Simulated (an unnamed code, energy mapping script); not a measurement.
# EuO: energy mapping under RPBE+U (6 eV), part 2 of 3

Wanted: the magnetic order of EuO, its couplings and an estimate of its ordering temperature, by RPBE+U (6 eV).

RPBE with U = 6 eV on Eu f, ortho-atomic projectors; plane waves, U on orthogonalised atomic orbitals unless named otherwise, collinear spin, no spin–orbit coupling.

So far. Step 4 (Run 2 (compensated +−; cell A, 4 atoms)): The run ends antiferromagnetic, 21.72 meV a magnetic atom above the parallel order of its cell. Step 5 (Order 3: parallel, cell B of 4 atoms): The run ends ferromagnetic. For each magnetic atom its energy differs from the parallel run of the first cell by 0.44 meV, an error that one common reference would have brought in.

## Step 6: Run 4 (compensated +−; cell B, 4 atoms)

This order reverses 8 of the 12 neighbours at 3.64 Å, 0 of the 6 neighbours at 5.14 Å and 16 of the 24 neighbours at 6.30 Å, counted for an average magnetic atom.

Contents of input.yaml:

```yaml
crystal:
  lattice:
    - [0.0, -2.57195, -2.57195]
    - [0.0, 2.57195, -2.57195]
    - [5.1439, 0.0, 0.0]
  atoms:
    - { symbol: Eu, position: [0.5, 0.5, 0.5], spin: 7.0 }
    - { symbol: Eu, position: [0.0, 0.0, 0.0], spin: -7.0 }
    - { symbol: O, position: [0.5, 0.5, 0.0] }
    - { symbol: O, position: [0.0, 0.0, 0.5] }
magnetization:
  spin_polarized: true
kpoints:
  mp_grid: { grid: [7, 7, 5] }
hamiltonian:
  xc: rpbe
  hubbard:
    sites:
      - { species: Eu, l: f, u_eff: 6.0 }
      - { site: 0, l: f, u_eff: 6.0, starting_ns: [{ spin: up, occupation_matrix: eu1_major }, { spin: down, occupation_matrix: eu1_minor }] }
      - { site: 1, l: f, u_eff: 6.0, starting_ns: [{ spin: up, occupation_matrix: eu1_minor }, { spin: down, occupation_matrix: eu1_major }] }
    projectors: ortho-atomic
    occupation_matrices:
      eu1_major:
        matrix:
          - [0.99, 0.0, 0.0, 0.0, 0.0, 0.0, 0.0]
          - [0.0, 0.992, 0.0, 0.0, 0.0, 0.002, 0.0]
          - [0.0, 0.0, 0.992, 0.0, 0.0, 0.0, -0.002]
          - [0.0, 0.0, 0.0, 0.994, 0.0, 0.0, 0.0]
          - [0.0, 0.0, 0.0, 0.0, 0.988, 0.0, 0.0]
          - [0.0, 0.002, 0.0, 0.0, 0.0, 0.991, 0.0]
          - [0.0, 0.0, -0.002, 0.0, 0.0, 0.0, 0.991]
      eu1_minor:
        matrix:
          - [0.005, 0.0, 0.0, 0.0, 0.0, 0.0, 0.0]
          - [0.0, 0.003, 0.0, 0.0, 0.0, -0.001, 0.0]
          - [0.0, 0.0, 0.003, 0.0, 0.0, 0.0, 0.001]
          - [0.0, 0.0, 0.0, 0.002, 0.0, 0.0, 0.0]
          - [0.0, 0.0, 0.0, 0.0, 0.001, 0.0, 0.0]
          - [0.0, -0.001, 0.0, 0.0, 0.0, 0.003, 0.0]
          - [0.0, 0.0, 0.001, 0.0, 0.0, 0.0, 0.003]
scf:
  occupations: { method: fermi_dirac, width: 0.05 }
output:
  eigenvalues: true
```

Launch:

```sh
$ dft run input.yaml --threads 4 --pin off --max-ram 8192MiB --backend cpu --events-out ev --progress --plain --runs-dir out
```

Numbers of over 12 decimals in the logs are rounded to 6 here.

Output:

```text
[...]
Crystal: 4 atoms, lattice volume = 68.053 Å³
Basis set: ecut = 420 eV, 1297 PW (Γ)
Bands: 36, of which v1, the nominal top of the filled ones, is band 23 counted from 1 (22 counted from 0)
Symmetry: 8 space group operations
k-points: 48 of 245
[...]
Starting moments: Σ|m| = 14 μB on 2 of 4 sites
[...]
k-point 1 ↑: bands = [... 19 lower, 12.1966, 12.3967, 12.7756, 12.7756, 13.8130, 15.1601, 16.3144, 17.0577, ... 9 higher]
  k-point 2 ↑: bands = [... 19 lower, 12.1186, 12.2683, 12.7543, 12.7543, 14.2651, 15.5572, 16.0745, 17.2443, ... 9 higher]
  k-point 47 ↓: bands = [... 19 lower, 12.1565, 12.1769, 12.2079, 12.2714, 15.7204, 15.8413, 17.6866, 17.7223, ... 9 higher]
Occupation matrices written to <dir>
[key lines of the parts left out:]
SCF converged after 14 iterations
Magnetization: -0.0000 μB (23.0000 up, 23.0000 down)
Free energy (F): -18697.984579 eV
Fermi energy:    13.253375 eV
```

It took 6.1 s on 4 threads of Arm Neoverse V1, shared host; peak memory 0.53 GiB.

The run ends antiferromagnetic, 22.80 meV a magnetic atom above the parallel order of its cell.

## Step 7: Run 5 (parallel; cell C, 6 atoms)

A new cell needs its own zero of energy.

input.yaml, as its differences from that of step 6:

```diff
@@ -2,10 +2,12 @@
   lattice:
-    - [0.0, -2.57195, -2.57195]
+    - [0.0, 2.57195, 2.57195]
     - [0.0, 2.57195, -2.57195]
-    - [5.1439, 0.0, 0.0]
+    - [-7.71585, -2.57195, 0.0]
   atoms:
-    - { symbol: Eu, position: [0.5, 0.5, 0.5], spin: 7.0 }
-    - { symbol: Eu, position: [0.0, 0.0, 0.0], spin: -7.0 }
+    - { symbol: Eu, position: [0.0, 0.0, 0.0], spin: 7.0 }
+    - { symbol: Eu, position: [0.333333333, 0.333333333, 0.666666667], spin: 7.0 }
+    - { symbol: Eu, position: [0.666666667, 0.666666667, 0.333333333], spin: 7.0 }
+    - { symbol: O, position: [0.833333333, 0.833333333, 0.666666667] }
+    - { symbol: O, position: [0.166666667, 0.166666667, 0.333333333] }
     - { symbol: O, position: [0.5, 0.5, 0.0] }
-    - { symbol: O, position: [0.0, 0.0, 0.5] }
 magnetization:
@@ -13,3 +15,3 @@
 kpoints:
-  mp_grid: { grid: [7, 7, 5] }
+  mp_grid: { grid: [7, 7, 7] }
 hamiltonian:
@@ -20,3 +22,4 @@
       - { site: 0, l: f, u_eff: 6.0, starting_ns: [{ spin: up, occupation_matrix: eu1_major }, { spin: down, occupation_matrix: eu1_minor }] }
-      - { site: 1, l: f, u_eff: 6.0, starting_ns: [{ spin: up, occupation_matrix: eu1_minor }, { spin: down, occupation_matrix: eu1_major }] }
+      - { site: 1, l: f, u_eff: 6.0, starting_ns: [{ spin: up, occupation_matrix: eu1_major }, { spin: down, occupation_matrix: eu1_minor }] }
+      - { site: 2, l: f, u_eff: 6.0, starting_ns: [{ spin: up, occupation_matrix: eu1_major }, { spin: down, occupation_matrix: eu1_minor }] }
     projectors: ortho-atomic
```

Output:

```text
[...]
Crystal: 6 atoms, lattice volume = 102.080 Å³
Basis set: ecut = 420 eV, 1973 PW (Γ)
Bands: 54, of which v1, the nominal top of the filled ones, is band 35 counted from 1 (34 counted from 0)
Symmetry: 24 space group operations
k-points: 64 of 343
[...]
Starting moments: Σ|m| = 21 μB on 3 of 6 sites
[...]
k-point 1 ↑: bands = [... 31 lower, 12.0304, 12.0304, 12.0308, 12.1359, 12.1570, 12.1570, 12.1586, 12.6808, ... 15 higher]
  k-point 2 ↑: bands = [... 31 lower, 12.0466, 12.0466, 12.0692, 12.1356, 12.1356, 12.1407, 12.2232, 12.6417, ... 15 higher]
  k-point 63 ↓: bands = [... 31 lower, 19.7590, 20.4434, 21.6797, 21.8858, 21.9317, 21.9582, 22.2104, 22.2559, ... 15 higher]
Occupation matrices written to <dir>
[key lines of the parts left out:]
SCF converged after 13 iterations
Magnetization: 21.0000 μB (45.0000 up, 24.0000 down)
Free energy (F): -28047.046166 eV
Fermi energy:    13.107924 eV
```

Run time: 22 s. Hardware: 4 threads; peak memory 0.89 GiB.

The run ends ferromagnetic. For each magnetic atom its energy differs from the parallel run of the first cell by 0.20 meV, an error that one common reference would have brought in.

## Step 8: Order 6: uncompensated ++−, cell C of 6 atoms

This order reverses 5.33 of the 12 neighbours at 3.64 Å, 1.33 of the 6 neighbours at 5.14 Å and 16 of the 24 neighbours at 6.30 Å, counted for an average magnetic atom.

input.yaml, as its differences from that of step 7:

```diff
@@ -8,3 +8,3 @@
     - { symbol: Eu, position: [0.333333333, 0.333333333, 0.666666667], spin: 7.0 }
-    - { symbol: Eu, position: [0.666666667, 0.666666667, 0.333333333], spin: 7.0 }
+    - { symbol: Eu, position: [0.666666667, 0.666666667, 0.333333333], spin: -7.0 }
     - { symbol: O, position: [0.833333333, 0.833333333, 0.666666667] }
@@ -23,3 +23,3 @@
       - { site: 1, l: f, u_eff: 6.0, starting_ns: [{ spin: up, occupation_matrix: eu1_major }, { spin: down, occupation_matrix: eu1_minor }] }
-      - { site: 2, l: f, u_eff: 6.0, starting_ns: [{ spin: up, occupation_matrix: eu1_major }, { spin: down, occupation_matrix: eu1_minor }] }
+      - { site: 2, l: f, u_eff: 6.0, starting_ns: [{ spin: up, occupation_matrix: eu1_minor }, { spin: down, occupation_matrix: eu1_major }] }
     projectors: ortho-atomic
```

Output:

```text
[...]
Crystal: 6 atoms, lattice volume = 102.080 Å³
Basis set: ecut = 420 eV, 1973 PW (Γ)
Bands: 54, of which v1, the nominal top of the filled ones, is band 35 counted from 1 (34 counted from 0)
Symmetry: 8 space group operations
k-points: 64 of 343
[...]
Starting moments: Σ|m| = 21 μB on 3 of 6 sites
[...]
k-point 1 ↑: bands = [... 31 lower, 12.1920, 12.1920, 12.6392, 12.7089, 12.7089, 12.8280, 12.8280, 13.6979, ... 15 higher]
  k-point 2 ↑: bands = [... 31 lower, 12.1697, 12.1697, 12.5247, 12.7121, 12.7121, 12.8092, 12.8092, 13.5537, ... 15 higher]
  k-point 63 ↓: bands = [... 31 lower, 14.1657, 14.9222, 15.8845, 17.9080, 18.4773, 18.7448, 19.2988, 19.6266, ... 15 higher]
Occupation matrices written to <dir>
[key lines of the parts left out:]
SCF converged after 14 iterations
Magnetization: 7.0000 μB (38.0000 up, 31.0000 down)
Free energy (F): -28046.996776 eV
Fermi energy:    13.199152 eV
```

It took 20 s on 4 threads; peak memory 0.91 GiB.

The run ends ferrimagnetic, 16.41 meV a magnetic atom above the parallel order of its cell.

## Step 9: Order 7: parallel, cell D of 6 atoms

The parallel order again, as the reference for this cell.

This run holds the same structure in another cell (b 3.637 → 5.144 Å, c 8.133 → 6.300 Å, α 102.9 → 114.1°, β 102.9 → 106.8°).

input.yaml, as its differences from that of step 8:

```diff
@@ -2,12 +2,12 @@
   lattice:
-    - [0.0, 2.57195, 2.57195]
-    - [0.0, 2.57195, -2.57195]
-    - [-7.71585, -2.57195, 0.0]
+    - [0.0, -2.57195, -2.57195]
+    - [-5.1439, 0.0, 0.0]
+    - [2.57195, 5.1439, -2.57195]
   atoms:
+    - { symbol: Eu, position: [0.666666667, 0.666666667, 0.333333333], spin: 7.0 }
+    - { symbol: Eu, position: [0.333333333, 0.333333333, 0.666666667], spin: 7.0 }
     - { symbol: Eu, position: [0.0, 0.0, 0.0], spin: 7.0 }
-    - { symbol: Eu, position: [0.333333333, 0.333333333, 0.666666667], spin: 7.0 }
-    - { symbol: Eu, position: [0.666666667, 0.666666667, 0.333333333], spin: -7.0 }
-    - { symbol: O, position: [0.833333333, 0.833333333, 0.666666667] }
-    - { symbol: O, position: [0.166666667, 0.166666667, 0.333333333] }
-    - { symbol: O, position: [0.5, 0.5, 0.0] }
+    - { symbol: O, position: [0.666666667, 0.166666667, 0.333333333] }
+    - { symbol: O, position: [0.333333333, 0.833333333, 0.666666667] }
+    - { symbol: O, position: [0.0, 0.5, 0.0] }
 magnetization:
@@ -15,3 +15,3 @@
 kpoints:
-  mp_grid: { grid: [7, 7, 7] }
+  mp_grid: { grid: [8, 8, 8] }
 hamiltonian:
@@ -23,3 +23,3 @@
       - { site: 1, l: f, u_eff: 6.0, starting_ns: [{ spin: up, occupation_matrix: eu1_major }, { spin: down, occupation_matrix: eu1_minor }] }
-      - { site: 2, l: f, u_eff: 6.0, starting_ns: [{ spin: up, occupation_matrix: eu1_minor }, { spin: down, occupation_matrix: eu1_major }] }
+      - { site: 2, l: f, u_eff: 6.0, starting_ns: [{ spin: up, occupation_matrix: eu1_major }, { spin: down, occupation_matrix: eu1_minor }] }
     projectors: ortho-atomic
```

Output:

```text
[...]
Crystal: 6 atoms, lattice volume = 102.080 Å³
Basis set: ecut = 420 eV, 2005 PW (Γ)
Bands: 54, of which v1, the nominal top of the filled ones, is band 35 counted from 1 (34 counted from 0)
Symmetry: 12 space group operations
k-points: 150 of 512
[...]
Starting moments: Σ|m| = 21 μB on 3 of 6 sites
[...]
k-point 1 ↑: bands = [... 31 lower, 12.0626, 12.0800, 12.1032, 12.1153, 12.1320, 12.1453, 12.1524, 12.1617, ... 15 higher]
  k-point 2 ↑: bands = [... 31 lower, 12.0473, 12.0966, 12.1201, 12.1212, 12.1386, 12.1553, 12.1558, 12.1722, ... 15 higher]
  k-point 149 ↓: bands = [... 31 lower, 20.1927, 20.1927, 20.7754, 20.7754, 22.2209, 22.2209, 22.2242, 22.2242, ... 15 higher]
Occupation matrices written to <dir>
[key lines of the parts left out:]
SCF converged after 15 iterations
Magnetization: 21.0000 μB (45.0000 up, 24.0000 down)
Free energy (F): -28047.046859 eV
Fermi energy:    13.100881 eV
```

It took 59 s on 4 threads; peak memory 1.5 GiB; 3.4 min of CPU time.

The run ends ferromagnetic. For each magnetic atom its energy differs from the parallel run of the first cell by -0.04 meV, an error that one common reference would have brought in.

## Step 10: Uncompensated ++− start in cell D (6 atoms)

This order reverses 6.67 of the 12 neighbours at 3.64 Å, 2.67 of the 6 neighbours at 5.14 Å and 8 of the 24 neighbours at 6.30 Å, counted for an average magnetic atom.

input.yaml, as its differences from that of step 9:

```diff
@@ -8,3 +8,3 @@
     - { symbol: Eu, position: [0.333333333, 0.333333333, 0.666666667], spin: 7.0 }
-    - { symbol: Eu, position: [0.0, 0.0, 0.0], spin: 7.0 }
+    - { symbol: Eu, position: [0.0, 0.0, 0.0], spin: -7.0 }
     - { symbol: O, position: [0.666666667, 0.166666667, 0.333333333] }
@@ -23,3 +23,3 @@
       - { site: 1, l: f, u_eff: 6.0, starting_ns: [{ spin: up, occupation_matrix: eu1_major }, { spin: down, occupation_matrix: eu1_minor }] }
-      - { site: 2, l: f, u_eff: 6.0, starting_ns: [{ spin: up, occupation_matrix: eu1_major }, { spin: down, occupation_matrix: eu1_minor }] }
+      - { site: 2, l: f, u_eff: 6.0, starting_ns: [{ spin: up, occupation_matrix: eu1_minor }, { spin: down, occupation_matrix: eu1_major }] }
     projectors: ortho-atomic
```

Output:

```text
[...]
Crystal: 6 atoms, lattice volume = 102.080 Å³
Basis set: ecut = 420 eV, 2005 PW (Γ)
Bands: 54, of which v1, the nominal top of the filled ones, is band 35 counted from 1 (34 counted from 0)
Symmetry: 4 space group operations
k-points: 150 of 512
[...]
Starting moments: Σ|m| = 21 μB on 3 of 6 sites
[...]
k-point 1 ↑: bands = [... 31 lower, 12.1565, 12.2050, 12.2103, 12.3222, 12.6335, 12.6841, 12.6939, 14.7001, ... 15 higher]
  k-point 2 ↑: bands = [... 31 lower, 12.2019, 12.2134, 12.2304, 12.3744, 12.5267, 12.6100, 12.6385, 14.3606, ... 15 higher]
  k-point 149 ↓: bands = [... 31 lower, 16.5158, 16.6429, 17.2437, 17.2493, 18.0056, 18.3965, 19.2882, 19.5544, ... 15 higher]
Occupation matrices written to <dir>
[key lines of the parts left out:]
SCF converged after 15 iterations
Magnetization: 7.0000 μB (38.0000 up, 31.0000 down)
Free energy (F): -28046.983261 eV
Fermi energy:    13.165903 eV
```

It took 47 s on 4 threads; peak memory 1.5 GiB; 3 min of CPU time.

The run ends ferrimagnetic, 21.15 meV a magnetic atom above the parallel order of its cell.

## Step 11: Parallel start in cell E (6 atoms)

A new cell needs its own zero of energy.

This run holds the same structure in another cell (b 5.144 → 3.637 Å, c 6.300 → 8.909 Å, α 114.1 → 90.0°, β 106.8 → 90.0°, γ 90.0 → 120.0°).

Contents of input.yaml:

```yaml
crystal:
  lattice:
    - [0.0, 2.57195, 2.57195]
    - [-2.57195, 0.0, -2.57195]
    - [-5.1439, -5.1439, 5.1439]
  atoms:
    - { symbol: Eu, position: [0.0, 0.0, 0.0], spin: 7.0 }
    - { symbol: Eu, position: [0.333333333, 0.666666667, 0.666666667], spin: 7.0 }
    - { symbol: Eu, position: [0.666666667, 0.333333333, 0.333333333], spin: 7.0 }
    - { symbol: O, position: [0.666666667, 0.333333333, 0.833333333] }
    - { symbol: O, position: [0.0, 0.0, 0.5] }
    - { symbol: O, position: [0.333333333, 0.666666667, 0.166666667] }
magnetization:
  spin_polarized: true
kpoints:
  mp_grid: { grid: [8, 8, 3] }
hamiltonian:
  xc: rpbe
  hubbard:
    sites:
      - { species: Eu, l: f, u_eff: 6.0 }
      - { site: 0, l: f, u_eff: 6.0, starting_ns: [{ spin: up, occupation_matrix: eu1_major }, { spin: down, occupation_matrix: eu1_minor }] }
      - { site: 1, l: f, u_eff: 6.0, starting_ns: [{ spin: up, occupation_matrix: eu1_major }, { spin: down, occupation_matrix: eu1_minor }] }
      - { site: 2, l: f, u_eff: 6.0, starting_ns: [{ spin: up, occupation_matrix: eu1_major }, { spin: down, occupation_matrix: eu1_minor }] }
    projectors: ortho-atomic
    occupation_matrices:
      eu1_major:
        matrix:
          - [0.99, 0.0, 0.0, 0.0, 0.0, 0.0, 0.0]
          - [0.0, 0.992, 0.0, 0.0, 0.0, 0.002, 0.0]
          - [0.0, 0.0, 0.992, 0.0, 0.0, 0.0, -0.002]
          - [0.0, 0.0, 0.0, 0.994, 0.0, 0.0, 0.0]
          - [0.0, 0.0, 0.0, 0.0, 0.988, 0.0, 0.0]
          - [0.0, 0.002, 0.0, 0.0, 0.0, 0.991, 0.0]
          - [0.0, 0.0, -0.002, 0.0, 0.0, 0.0, 0.991]
      eu1_minor:
        matrix:
          - [0.005, 0.0, 0.0, 0.0, 0.0, 0.0, 0.0]
          - [0.0, 0.003, 0.0, 0.0, 0.0, -0.001, 0.0]
          - [0.0, 0.0, 0.003, 0.0, 0.0, 0.0, 0.001]
          - [0.0, 0.0, 0.0, 0.002, 0.0, 0.0, 0.0]
          - [0.0, 0.0, 0.0, 0.0, 0.001, 0.0, 0.0]
          - [0.0, -0.001, 0.0, 0.0, 0.0, 0.003, 0.0]
          - [0.0, 0.0, 0.001, 0.0, 0.0, 0.0, 0.003]
scf:
  occupations: { method: fermi_dirac, width: 0.05 }
output:
  eigenvalues: true
```

Output:

```text
[...]
Crystal: 6 atoms, lattice volume = 102.080 Å³
Basis set: ecut = 420 eV, 1961 PW (Γ)
Bands: 54, of which v1, the nominal top of the filled ones, is band 35 counted from 1 (34 counted from 0)
Symmetry: 12 space group operations
k-points: 57 of 192
[...]
Starting moments: Σ|m| = 21 μB on 3 of 6 sites
[...]
k-point 1 ↑: bands = [... 31 lower, 12.1233, 12.1233, 12.1448, 12.1448, 12.1591, 12.1652, 12.1679, 12.1733, ... 15 higher]
  k-point 2 ↑: bands = [... 31 lower, 12.1162, 12.1249, 12.1303, 12.1451, 12.1600, 12.1605, 12.2068, 12.2189, ... 15 higher]
  k-point 56 ↓: bands = [... 31 lower, 20.1803, 20.3895, 20.4799, 20.9481, 21.4980, 22.1219, 22.1944, 22.2037, ... 15 higher]
Occupation matrices written to <dir>
[key lines of the parts left out:]
SCF converged after 14 iterations
Magnetization: 21.0000 μB (45.0000 up, 24.0000 down)
Free energy (F): -28047.046756 eV
Fermi energy:    13.079209 eV
```

Wall time 20 s (4 threads); peak memory 0.83 GiB.

The run ends ferromagnetic. For each magnetic atom its energy differs from the parallel run of the first cell by 0.03 meV, an error that one common reference would have brought in.

(Continued in part 3 of 3.)

[Logs and program files are shortened in this print: banners, set-up blocks, solver, clock and traceback lines can be left out without a mark of their own.]

[Logs are printed without paths, hosts, clocks, repeated set-up lines and the standing remarks that a program may print on its own settings, such as how far it seeks lower states.]

[Hosts, paths, dates, database ids (printed as entryN), source tags and the programs' standing remarks are cut or masked in the printed files.]

[Where a cell is said to come from a database of computed structures, the database is the Materials Project.]
